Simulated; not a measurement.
**SnTe (puckered monolayer (GeS type)): spin-orbit coupling beyond the local functionals**

Aim: the spin-orbit change of the gap of SnTe (puckered monolayer (GeS type)).

Program: an electronic-structure code. Level of theory: density functionals with and without spin-orbit coupling, plane waves, PAW. Results are calculated unless marked as measured.

**Experimental background.**

- Gap 1.67 eV: quasiparticle gap from dI/dV band edges; scanning tunneling spectroscopy; 1.8 K; monolayer (MBE-grown SnTe perimeter of SnTe/PbTe lateral heterostructure) on graphene on 6H-SiC(0001) (“Vortex‐Oriented Ferroelectric Domains in SnTe/PbTe Monolayer Lateral Heterostructures”, 2021, pmc:11469125).

Report form: the programs' logs are mostly left out.

### 1. The starting structure

The cell holds 4 atoms: 2 Sn and 2 Te. Its edges and angles: a = 4.560 Å, b = 4.560 Å, c = 29.417 Å, α = 90.0°, β = 90.0°, γ = 90.0°. Vacuum lies along c.

The structure was relaxed with PBE. The runs that relaxed it are not among those shown. Spin-orbit coupling is left out unless a step names it. The default PAW set here is soft_2. Its files were made with PBE. The Coulomb interaction is cut off across the vacuum.

### 2. HSE06, 4×4×1 mesh

This step: DFT, HSE06, plane waves, PAW.

Contents of input.yaml:

```yaml
crystal:
  lattice:
    - [4.5598147535, 0.0, 0.0]
    - [0.0, 4.5599599449, 0.0]
    - [0.0, 0.0, 29.4168237988]
  atoms:
    - { symbol: Sn, position: [0.0552566641, 0.0, 0.3682817467] }
    - { symbol: Te, position: [0.5447433359, 0.5, 0.3766520058] }
    - { symbol: Sn, position: [0.5552566641, 0.5, 0.2776071545] }
    - { symbol: Te, position: [0.0447433359, 0.0, 0.2692368954] }
  periodic: [true, true, false]
kpoints:
  mp_grid: { grid: [4, 4, 1] }
  band_path:
    path:
      - [0.0, 0.0, 0.0]
      - [0.5, 0.0, 0.0]
      - [0.5, 0.5, 0.0]
      - [0.0, 0.5, 0.0]
      - [0.4, 0.0, 0.0]
    npoints: 1
hamiltonian:
  xc: hse06
scf:
  occupations: { method: fixed }
  n_extra_bands: 5
output:
  eigenvalues: true
```

Run with:

```
$ dft run input.yaml --threads 3 --pin off --max-ram 92160MiB --backend cuda --events-out ev --progress --plain --runs-dir out --devices 1 --max-vram 13GiB  # rebuilt from the run's record
```

It took 28 s on 1 × NVIDIA H100 80GB HBM3 (shared by 6 runs) with 3 threads of AMD EPYC 7R13 (Zen 3), shared host; peak memory 2 GiB.

This step gave:

```yaml
gap: 1.028 eV
valence_top_at: k = (0.400, 0.000, 0.000)
conduction_bottom_at: k = (0.400, 0.000, 0.000)
least_direct_gap: 1.028 eV
exact_exchange_fraction: 0.25
```

The gap is direct, at (0.400, 0.000, 0.000).

### 3. HSE06+SOC, 4×4×1 mesh

The many-body steps leave out spin-orbit coupling, so its effect is taken from a two-component run, with twice the bands.

This step: DFT, HSE06 with spin-orbit coupling, plane waves, PAW.

input.yaml: that of step 2 with these lines changed.

```diff
@@ -24,4 +24,7 @@
 scf:
-  occupations: { method: fixed }
-  n_extra_bands: 5
+  occupations: { method: fermi_dirac, width: 0.02 }
+  n_extra_bands: 10
+magnetization:
+  noncollinear: true
+  spin_orbit: true
 output:
```

Run time: 2 min. Hardware: 1 × NVIDIA H100 80GB HBM3 (shared by 6 runs) with 3 threads; peak memory 3 GiB.

Numbers from this step:

| Quantity | Value |
| --- | --- |
| gap | 0.8821 eV |
| valence top at | k = (0.400, 0.000, 0.000) |
| conduction bottom at | k = (0.400, 0.000, 0.000) |
| least direct gap | 0.8821 eV |
| exact-exchange fraction | 0.25 |

The gap stands −0.15 eV against HSE06.

### 4. Together

Times are wall times on 1 × NVIDIA H100 80GB HBM3 (shared by 6 runs) with 3 threads of AMD EPYC 7R13 (Zen 3), shared host, good to a factor of about two.

| level | gap (eV) | with coupling (eV) | change (eV) | time | with coupling |
| --- | --- | --- | --- | --- | --- |
| HSE06 | 1.03 | 0.88 | −0.15 | 28 s | 2 min |

### 5. Summary of results

```json
{
 "HSE06": "1.03 eV",
 "HSE06+SOC": "0.88 eV"
}
```

**Reading.** Spin-orbit coupling changes the gap by −0.15 eV and the least direct gap by −0.15 eV. Against experiment, by HSE06+SOC: the gap of 0.88 eV lies −0.79 eV from the measured 1.67 eV (electronic, 1.8 K, on graphene on 6H-SiC(0001), 2021). The computed sheet is free-standing; a substrate or cover screens it further and lowers both gap and binding, while the exciton line moves little. The lattice is static and excitons are left out.

[Paths, hosts, dates, memory and timing lines, banners, echoed tables and standing remarks are left out of the program output.]

[Logs are printed without paths, hosts, clocks, repeated set-up lines and the standing remarks that a program may print on its own settings, such as how far it seeks lower states.]

[Runs of the session that timed out or met a known fault of the program may be left out.]

[Cells called generated may have been cut or substituted from an entry of the Crystallography Open Database or the Materials Project.]

[Hosts, paths, dates, database ids (printed as entryN), source tags and the programs' standing remarks are cut or masked in the printed files.]
